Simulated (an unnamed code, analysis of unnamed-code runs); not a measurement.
# AlN (P6_3mc): Ge_Al, q = −1

Aim: the structure, spin and electronic states of Ge_Al in AlN (P6_3mc) with charge −1. The model is a cell of 72 host atoms with 1 Al taken out and 1 Ge put in.

Calculated with the unnamed code; plane-wave PAW DFT, PBE; relaxation and single points of a defect supercell at fixed charge in a uniform background.

### 1. Set-up

The cell holds 72 atoms: 35 Al, 36 N and 1 Ge. Cell: a = 9.389 Å, b = 9.389 Å, c = 10.035 Å, α = 90.0°, β = 90.0°, γ = 120.0°. It derives from AlN (space group P6_3mc). Nearest the centre at fractional (0.444, 0.556, 0.500): Ge34 at 0.00 Å, N11 at 1.90 Å, N43 at 1.90 Å, N35 at 1.90 Å, N40 at 1.91 Å, Al9 at 3.09 Å, Al13 at 3.09 Å, Al41 at 3.09 Å. The cell carries charge −1.

Coordinates:

```xyz
72
Lattice="9.3893 0.0000 0.0000 -4.6946 8.1313 0.0000 0.0000 0.0000 10.0348" Properties=species:S:1:pos:R:3 pbc="T T T"
Al    1.5649    0.9035    2.5049
Al    0.0000    1.8070    5.0136
N     1.5649    0.9035    4.4192
N     0.0000    1.8070    1.9104
Al    1.5649    0.9035    7.5223
Al    0.0000    1.8070   10.0310
N     1.5649    0.9035    9.4366
N     0.0000    1.8070    6.9279
Al    0.0000    3.6139    2.5049
Al   -1.5649    4.5174    5.0136
N     0.0000    3.6139    4.4192
N    -1.5649    4.5174    1.9104
Al    0.0000    3.6139    7.5223
Al   -1.5649    4.5174   10.0310
N     0.0000    3.6139    9.4366
N    -1.5649    4.5174    6.9279
Al   -1.5649    6.3244    2.5049
Al   -3.1298    7.2279    5.0136
N    -1.5649    6.3244    4.4192
N    -3.1298    7.2279    1.9104
Al   -1.5649    6.3244    7.5223
Al   -3.1298    7.2279   10.0310
N    -1.5649    6.3244    9.4366
N    -3.1298    7.2279    6.9279
Al    4.6946    0.9035    2.5049
Al    3.1298    1.8070    5.0136
N     4.6946    0.9035    4.4192
N     3.1298    1.8070    1.9104
Al    4.6946    0.9035    7.5223
Al    3.1298    1.8070   10.0310
N     4.6946    0.9035    9.4366
N     3.1298    1.8070    6.9279
Al    3.1298    3.6139    2.5049
Ge    1.5649    4.5174    5.0136
N     3.1298    3.6139    4.4192
N     1.5649    4.5174    1.9104
Al    3.1298    3.6139    7.5223
Al    1.5649    4.5174   10.0310
N     3.1298    3.6139    9.4366
N     1.5649    4.5174    6.9279
Al    1.5649    6.3244    2.5049
Al    0.0000    7.2279    5.0136
N     1.5649    6.3244    4.4192
N     0.0000    7.2279    1.9104
Al    1.5649    6.3244    7.5223
Al    0.0000    7.2279   10.0310
N     1.5649    6.3244    9.4366
N     0.0000    7.2279    6.9279
Al    7.8244    0.9035    2.5049
Al    6.2595    1.8070    5.0136
N     7.8244    0.9035    4.4192
N     6.2595    1.8070    1.9104
Al    7.8244    0.9035    7.5223
Al    6.2595    1.8070   10.0310
N     7.8244    0.9035    9.4366
N     6.2595    1.8070    6.9279
Al    6.2595    3.6139    2.5049
Al    4.6946    4.5174    5.0136
N     6.2595    3.6139    4.4192
N     4.6946    4.5174    1.9104
Al    6.2595    3.6139    7.5223
Al    4.6946    4.5174   10.0310
N     6.2595    3.6139    9.4366
N     4.6946    4.5174    6.9279
Al    4.6946    6.3244    2.5049
Al    3.1298    7.2279    5.0136
N     4.6946    6.3244    4.4192
N     3.1298    7.2279    1.9104
Al    4.6946    6.3244    7.5223
Al    3.1298    7.2279   10.0310
N     4.6946    6.3244    9.4366
N     3.1298    7.2279    6.9279
```

The host's dielectric constants go in as inputs: (4.49, 4.49, 4.72) for the electrons alone, (8.15, 8.15, 9.65) with the ions, computed on the host (DFPT, PBEsol, on the r2SCAN cell), and a cell off the functional's own equilibrium shifts the ionic part.

The cell's shortest repeat is 9.4 Å.

### 2. Relaxation, PBE

Each atom starts 0.05 Å or so off its site in a random direction: a symmetric start keeps its symmetry, and would miss off-centre moves and Jahn–Teller distortions. Forces are taken at the zone centre alone. The cell holds 1 electron more than the neutral one, with a uniform background that keeps it neutral on the whole.

File qm1.relax_smeared/input.yaml:

```yaml
crystal:
  lattice:
    - [3.12975696, 3.0e-08, 0.0]
    - [-1.5648785, 2.71044902, 0.0]
    - [0.0, 0.0, 5.0174033]
  atoms:
    - { symbol: Al, position: [0.66666667, 0.33333333, 0.49923537] }
    - { symbol: Al, position: [0.33333333, 0.66666667, 0.99923537] }
    - { symbol: "N", position: [0.66666667, 0.33333333, 0.88076463] }
    - { symbol: "N", position: [0.33333333, 0.66666667, 0.38076463] }
  supercell: [3, 3, 2]
  defects: [{ substitution: { at: 33, symbol: Ge } }]
total_charge: -1
basis:
  ecutwfc: 420
  xc_grid: 2
hamiltonian:
  xc: pbe
  pseudopotentials: { kind: paw, paw: { folder: soft_1 } }
kpoints:
  mp_grid: { grid: [1, 1, 1] }
scf:
  occupations: { method: fermi_dirac, width: 0.01 }
  max_iter: 80
output:
  forces: true
  charged_corrections: { epsilon: [4.49, 4.49, 4.72], static_epsilon: [8.15, 8.15, 9.65] }
relax:
  f_tol: 0.01
  max_steps: 80
  random_displacement: { amplitude: 0.05, seed: 6133 }
checkpoint:
  write: "../qm1.relax_smeared.run"
  compress: false
  write_wavefunctions: true
  write_every: 100000
```

Run with:

```console
> dft run input.yaml --threads 4 --pin off --max-ram 7536MiB --backend cpu --events-out ev --progress --plain --runs-dir out
```

Numbers of over 12 decimals in the logs are rounded to 6 here.

Log:

```text
[... repeated set-up lines and file paths are left out, and long positions are rounded to six places ...]
Engine: dft, aarch64-unknown-linux-gnu
Pseudopotentials: kind: paw
Pseudopotential: Al, paw, valence charge 3, recommended cutoff 420 eV (normal), soft_1/Al.paw
Pseudopotential: N, paw, valence charge 5, recommended cutoff 420 eV (normal), soft_1/N.paw
Pseudopotential: Ge, paw, valence charge 14, recommended cutoff 420 eV (normal), soft_1/Ge.paw
Functional definition: PBE
  parameter kappa = 0.804
  parameter beta = 0.066725
  exchange = pbe_x(kappa = kappa, mu = beta*pi^2/3)
  correlation = pbe_c(beta = beta)
Crystal: 72 atoms, lattice volume = 766.132 Å³
Basis set: ecut = 420 eV, 14913 PW (Γ), exchange–correlation on 128×128×144 points (8 copies of the dense FFT grid, shifted against one another)
Bands: 222, of which v1, the nominal top of the filled ones, is band 150 counted from 1 (149 counted from 0)
Symmetry: 1 space group operations
k-points: 1
Non-local potential: Al, projectors of the file, l = 0: 2, l = 1: 2, l = 2: 1
Non-local potential: N, projectors of the file, l = 0: 2, l = 1: 2, l = 2: 1
Non-local potential: Ge, projectors of the file, l = 0: 2, l = 1: 2, l = 2: 3, l = 3: 1
PAW form: soft (Blöchl's): semilocal exchange-correlation on the pseudo side does not see the compensation charge
PAW one-centre angular grid: Al, 110 points (default); XC on 64 Gauss nodes
PAW one-centre angular grid: N, 110 points (default); XC on 64 Gauss nodes
PAW one-centre angular grid: Ge, 590 points (default); XC on 64 Gauss nodes
Initial density: superposition of atomic densities (chi_scale 0.1, normalization cell, long waves kept (reshape's long-wave potential 0.16 eV rms))
Initial wavefunctions: pseudopotential atomic-orbital guess
Functional: x = pbe(κ = 0.804, μ = 0.219515), c = pbe(β = 0.066725)
SCF iter   1: F=—  HF=-37059.290370 eV  |F-HF|=—  |Δ(HF+E_count)|=         —  Δρ=1.33e-1  dr2=1.66e2  ethr=3.10e-3  ⟨swp⟩=6.0  Hψ=1013  notcnv=0  defer=4
preconditioner: auto → Resta (q_TF=auto, 2.334 Å⁻¹)  ε∞=3.7  [insulator: Δε(μ)=1.242 eV  Ē_g=13.972 eV  σ=0.010 eV  W_gap=1.00  n_scr=162 (ndim 8)  ℏωp=22.8 eV  f_vac=0.000  D(μ)=0.00/eV (n_scr^D=0)  ε∞_Penn≈3.7]
SCF iter   2: F=—  HF=-37016.190636 eV  |F-HF|=—  |Δ(HF+E_count)|=    4.31e1  Δρ=5.03e-2  dr2=2.30e1  ethr=3.10e-3  ⟨swp⟩=3.0  Hψ=406  notcnv=0  defer=68
SCF iter   3: F=—  HF=-37010.172144 eV  |F-HF|=—  |Δ(HF+E_count)|=    6.02e0  Δρ=1.58e-2  dr2=1.37e0  ethr=3.10e-3  ⟨swp⟩=2.0  Hψ=383  notcnv=0  defer=68
SCF iter   4: F=—  HF=-37010.086515 eV  |F-HF|=—  |Δ(HF+E_count)|=   8.56e-2  Δρ=1.39e-3  dr2=1.21e-2  ethr=4.56e-4  ⟨swp⟩=3.0  Hψ=301  notcnv=0  defer=68
SCF iter   5: F=—  HF=-37010.098146 eV  |F-HF|=—  |Δ(HF+E_count)|=   1.16e-2  Δρ=3.88e-4  dr2=9.08e-4  ethr=4.02e-6  ⟨swp⟩=3.0  Hψ=309  notcnv=0  defer=68
SCF iter   6: F=—  HF=-37010.099300 eV  |F-HF|=—  |Δ(HF+E_count)|=   1.15e-3  Δρ=1.10e-4  dr2=9.90e-5  ethr=3.03e-7  ⟨swp⟩=2.0  Hψ=376  notcnv=0  defer=68
SCF iter   7: F=—  HF=-37010.099279 eV  |F-HF|=—  |Δ(HF+E_count)|=   2.07e-5  Δρ=3.86e-5  dr2=1.10e-5  ethr=3.30e-8  ⟨swp⟩=2.0  Hψ=304  notcnv=0  defer=68
SCF iter   8: F=-37010.099272 eV  HF=-37010.099272 eV  |F-HF|=8.20e-8  |Δ(HF+E_count)|=   7.07e-6  Δρ=1.08e-5  dr2=7.29e-7  ethr=8.33e-10  ⟨swp⟩=4.0  Hψ=676  notcnv=0
SCF 1 converged in 8 iterations: F = -37010.099272 eV  dr2 = 7.29e-7
  greatest PAW one-centre occupation: 0.999 electrons in one spin orbital (limit 2), on the Ge atom at site 33 (counted from 0), in its partial waves of l = 2
relax step   1: F+E_penalty+E_count = -37010.09927222 eV  Δ(F+E_penalty+E_count) = +0.000e0 eV  max|allowed force component| = 1.801e0 eV/Å  Δτ_max = 0.0000 Å  (8 SCF iters, dr2 threshold 2.50e-6 eV, accepted)
[... the SCF cycles and remarks between the steps are left out from here to the last step ...]
relax step   2: F+E_penalty+E_count = -37011.48640309 eV  Δ(F+E_penalty+E_count) = -1.387e0 eV  max|allowed force component| = 1.160e0 eV/Å  Δτ_max = 0.0540 Å  (6 SCF iters, dr2 threshold 1.00e-4 eV, accepted)
relax step   3: F+E_penalty+E_count = -37012.12611198 eV  Δ(F+E_penalty+E_count) = -6.397e-1 eV  max|allowed force component| = 2.519e-1 eV/Å  Δτ_max = 0.0816 Å  (6 SCF iters, dr2 threshold 8.41e-5 eV, accepted)
relax step   4: F+E_penalty+E_count = -37012.17220342 eV  Δ(F+E_penalty+E_count) = -4.609e-2 eV  max|allowed force component| = 2.642e-1 eV/Å  Δτ_max = 0.0575 Å  (6 SCF iters, dr2 threshold 3.97e-6 eV, accepted)
relax step   5: F+E_penalty+E_count = -37012.20765350 eV  Δ(F+E_penalty+E_count) = -3.545e-2 eV  max|allowed force component| = 4.122e-1 eV/Å  Δτ_max = 0.0303 Å  (6 SCF iters, dr2 threshold 4.36e-6 eV, accepted)
relax step   6: F+E_penalty+E_count = -37012.29841667 eV  Δ(F+E_penalty+E_count) = -9.076e-2 eV  max|allowed force component| = 6.364e-1 eV/Å  Δτ_max = 0.1790 Å  (6 SCF iters, dr2 threshold 1.00e-4 eV, accepted)
relax step   7: F+E_penalty+E_count = -37012.34253786 eV  Δ(F+E_penalty+E_count) = -4.412e-2 eV  max|allowed force component| = 6.369e-1 eV/Å  Δτ_max = 0.0269 Å  (5 SCF iters, dr2 threshold 1.00e-4 eV, accepted)
relax step   8: F+E_penalty+E_count = -37012.47190524 eV  Δ(F+E_penalty+E_count) = -1.294e-1 eV  max|allowed force component| = 4.794e-1 eV/Å  Δτ_max = 0.1947 Å  (6 SCF iters, dr2 threshold 1.00e-4 eV, accepted)
relax step   9: F+E_penalty+E_count = -37012.64757048 eV  Δ(F+E_penalty+E_count) = -1.757e-1 eV  max|allowed force component| = 5.609e-1 eV/Å  Δτ_max = 0.1961 Å  (6 SCF iters, dr2 threshold 1.00e-4 eV, accepted)
relax step  10: F+E_penalty+E_count = -37012.64841641 eV  Δ(F+E_penalty+E_count) = -8.459e-4 eV  max|allowed force component| = 1.668e0 eV/Å  Δτ_max = 0.1952 Å  (6 SCF iters, dr2 threshold 1.00e-4 eV, accepted)
relax step  11: F+E_penalty+E_count = -37012.75124834 eV  Δ(F+E_penalty+E_count) = -1.028e-1 eV  max|allowed force component| = 5.516e-1 eV/Å  Δτ_max = 0.0972 Å  (5 SCF iters, dr2 threshold 1.00e-4 eV, accepted)
relax step  12: F+E_penalty+E_count = -37012.76832482 eV  Δ(F+E_penalty+E_count) = -1.708e-2 eV  max|allowed force component| = 5.970e-2 eV/Å  Δτ_max = 0.0422 Å  (4 SCF iters, dr2 threshold 3.33e-5 eV, accepted)
relax step  13: F+E_penalty+E_count = -37012.76877915 eV  Δ(F+E_penalty+E_count) = -4.543e-4 eV  max|allowed force component| = 1.023e-2 eV/Å  Δτ_max = 0.0036 Å  (5 SCF iters, dr2 threshold 2.23e-7 eV, accepted)
SCF iter   1: F=—  HF=-37012.768890 eV  |F-HF|=—  |Δ(HF+E_count)|=         —  Δρ=4.64e-5  dr2=1.70e-5  ethr=6.40e-8  ⟨swp⟩=5.0  Hψ=505  notcnv=0  defer=66
SCF iter   2: F=—  HF=-37012.768808 eV  |F-HF|=—  |Δ(HF+E_count)|=   8.19e-5  Δρ=2.08e-5  dr2=3.60e-6  ethr=5.67e-9  ⟨swp⟩=2.0  Hψ=402  notcnv=0  defer=66
SCF iter   3: F=—  HF=-37012.768807 eV  |F-HF|=—  |Δ(HF+E_count)|=   8.78e-7  Δρ=8.46e-6  dr2=5.26e-7  ethr=1.20e-9  ⟨swp⟩=2.0  Hψ=306  notcnv=0  defer=66
SCF iter   4: F=-37012.768807 eV  HF=-37012.768807 eV  |F-HF|=1.08e-8  |Δ(HF+E_count)|=   9.26e-8  Δρ=2.36e-6  dr2=3.87e-8  ethr=3.33e-11  ⟨swp⟩=4.0  Hψ=583  notcnv=0
SCF 14 converged in 4 iterations: F = -37012.768807 eV  dr2 = 3.87e-8
relax step  14: F+E_penalty+E_count = -37012.76880667 eV  Δ(F+E_penalty+E_count) = -2.752e-5 eV  max|allowed force component| = 7.051e-4 eV/Å  Δτ_max = 0.0006 Å  (4 SCF iters, accepted)
NSCF: frozen V_eff on 1 k-points
the band table was solved once a step of the walk had ended and its energy, with any forces and stress, was formed, with the checks that follow a solve (1092 applications of the Hamiltonian). They found nothing against the state; [...]
SCF converged after 4 iterations
Free energy (F): -37012.768807 eV
Harris-Foulkes:  -37012.768807 eV  (|F-HF|=1.08e-8)
Internal energy: -37012.768807 eV  (E = F + TS)
E sigma→0 (E₀):  -37012.768807 eV
Fermi energy:    10.341550 eV
--- Per-component energies (eV) ---
  E_band       = 408.709583
  E_kinetic    = 5720.499555
  E_local      = -10307.227364  (includes V_loc(G=0)·N_el)
  E_nonlocal   = 1806.096220
  E_hartree    = 4116.685659
  E_xc         = -3605.731170
  E_vxc        = -3895.197100  (∫ρ·V_xc dr)
  E_paw        = -23062.953129  (= ΣΔE_a)
  E_vpaw       = -1148.865895  (= ΣTr[D̂ρ^β])
  E_aug_tail   = 0.031533  (compensation charges beyond the density's cutoff)
  E_ewald      = -11680.170111
  E_smearing   = -0.000000  (= −TS)
  E_closure    = 0.000000  (closes the sum)
  E_deformation_potential = -16.946110  (in the stress; not in F)
  Σ components = -37012.768807   (vs F -37012.768807, Δ=0.00e0)
--- Forces (eV/Å), atoms counted from 1 ---
  atom   1  Al    -0.00001568    -0.00002758    -0.00030519
  atom   2  Al     0.00002622     0.00011786     0.00036671
  [... 6 atoms left out ...]
  atom   9  Al     0.00016496     0.00010521    -0.00028230
  [... 1 atom left out ...]
  atom  11  N     -0.00002317    -0.00009750     0.00008802
  [... 1 atom left out ...]
  atom  13  Al    -0.00058839    -0.00027512    -0.00009951
  [... 19 atoms left out ...]
  atom  33  Al    -0.00004342     0.00002045    -0.00005512
  atom  34  Ge     0.00000292     0.00003323     0.00017287
  atom  35  N     -0.00012118     0.00005294     0.00004042
  [... 4 atoms left out ...]
  atom  40  N     -0.00006650     0.00010524     0.00065493
  atom  41  Al    -0.00001593    -0.00020562    -0.00030251
  [... 1 atom left out ...]
  atom  43  N      0.00001507     0.00007562     0.00007469
  [... 1 atom left out ...]
  atom  45  Al    -0.00000951     0.00060216    -0.00009688
  [... 27 atoms left out ...]
  max |Σ_I F_I| component: 3.02e-5 eV/Å
--- Charged-cell corrections in eV (Makov–Payne, q = -1.000 e, ε = [8.150, 8.150, 9.650]) ---
  F (periodic)     = -37012.768807  (uncorrected; the corrections below are reported, never added to it)
  E_corr1          = +0.260789  (monopole, q²α_M/2ε̄L, of the cell on which ε is isotropic)
  F Makov-Payne    = -37012.508017  (F + E_corr1; no measured alignment; for a localised charge, not one spread in a band: unchecked)
  no potential alignment in this run, which stands beside a crystal: run the host's input off dft write-host-input, and read the two finished runs by dft place-levels (neither reads a slab, a wire or a sheet, whose cell leaves a vacuum)
--- Band table (eV) ---
  k-point 0: bands = ["-15.2324", "-15.2324", "-15.1819", "-15.1819", [... 214 left out ...] "17.3523", "17.5288", "17.5288", "17.6735"]
--- Relaxed structure (14 steps of the walk, 14 accepted, 0 SCFs on fresh bases) ---
  F+E_penalty+E_count = -37012.76880667 eV   max|allowed force component| = 7.051e-4 eV/Å
  atoms:
    - { symbol: Al, position: [0.221538, 0.109914, 0.250020] }
    - { symbol: Al, position: [0.111820, 0.224213, 0.497206] }
    [... 6 atoms left out ...]
    - { symbol: Al, position: [0.223099, 0.444839, 0.237699] }
    [... 1 atom left out ...]
    - { symbol: N, position: [0.214052, 0.440315, 0.427043] }
    [... 1 atom left out ...]
    - { symbol: Al, position: [0.219482, 0.443030, 0.760952] }
    [... 19 atoms left out ...]
    - { symbol: Al, position: [0.554901, 0.444839, 0.237695] }
    - { symbol: Ge, position: [0.444302, 0.555434, 0.506032] }
    - { symbol: N, position: [0.559428, 0.440311, 0.427039] }
    [... 4 atoms left out ...]
    - { symbol: N, position: [0.444300, 0.555441, 0.777351] }
    - { symbol: Al, position: [0.554900, 0.776639, 0.237700] }
    [... 1 atom left out ...]
    - { symbol: N, position: [0.559423, 0.785684, 0.427045] }
    [... 1 atom left out ...]
    - { symbol: Al, position: [0.556710, 0.780259, 0.760953] }
    [... 27 atoms left out ...]
```

Run time: 50 s. Hardware: 4 threads of Arm Neoverse V1, shared host; peak memory 0.89 GiB; 3.1 min of CPU time.

Relaxation path:

| step | energy less that of the first step (eV) | largest force component (eV/Å) |
| --- | --- | --- |
| 1 | 0.0000 | 1.8012 |
| 2 | -1.3871 | 1.1601 |
| 3 | -2.0268 | 0.2520 |
| 4 | -2.0729 | 0.2642 |
| 5 | -2.1084 | 0.4122 |
| 6 | -2.1991 | 0.6364 |
| 7 | -2.2433 | 0.6369 |
| 8 | -2.3726 | 0.4794 |
| 9 | -2.5483 | 0.5609 |
| 10 | -2.5491 | 1.6680 |
| 11 | -2.6520 | 0.5516 |
| 12 | -2.6691 | 0.0597 |
| 13 | -2.6695 | 0.0102 |
| 14 | -2.6695 | 0.0007 |

The atoms that moved most (Å, from the sites as typed, ahead of the random displacement, the mean shift of all atoms taken out):

| atom | dx | dy | dz | length |
| --- | --- | --- | --- | --- |
| N40 | 0.000 | 0.000 | 0.867 | 0.867 |
| Al38 | 0.000 | 0.000 | -0.238 | 0.238 |
| N47 | 0.000 | 0.130 | 0.111 | 0.171 |
| N15 | -0.112 | -0.065 | 0.111 | 0.171 |
| N39 | 0.112 | -0.065 | 0.111 | 0.171 |
| N35 | 0.057 | -0.033 | -0.139 | 0.154 |
| N11 | -0.057 | -0.033 | -0.139 | 0.154 |
| N43 | 0.000 | 0.065 | -0.139 | 0.154 |

The largest force component ends at 0.0007 eV/Å, within the tolerance of 0.01 eV/Å. The energy fell by 2.67 eV, counted from the randomly displaced start.

Neighbours of Ge34 at the end:

| atom | distance (Å) |
| --- | --- |
| N11 | 2.033 |
| N43 | 2.033 |
| N35 | 2.033 |
| N40 | 2.723 |
| Al26 | 3.117 |
| Al58 | 3.117 |
| Al2 | 3.117 |
| Al66 | 3.117 |
| Al10 | 3.117 |
| Al42 | 3.117 |
| Al37 | 3.144 |
| Al13 | 3.144 |
| Al45 | 3.144 |

Among the bonds that opened: N40–Ge34 1.91 to 2.72 Å.

(Continued in part 2 of 2.)

[Logs are printed without paths, hosts, clocks, repeated set-up lines and the standing remarks that a program may print on its own settings, such as how far it seeks lower states.]

[Hosts, paths, dates, database ids (printed as entryN), source tags and the programs' standing remarks are cut or masked in the printed files.]

[A defect's name tells the site on which it was built; relaxed atoms can leave that site.]

[For some hosts the program warned that the k-mesh of the response run may be too coarse for force constants and the static dielectric constant; such warnings are not shown here.]
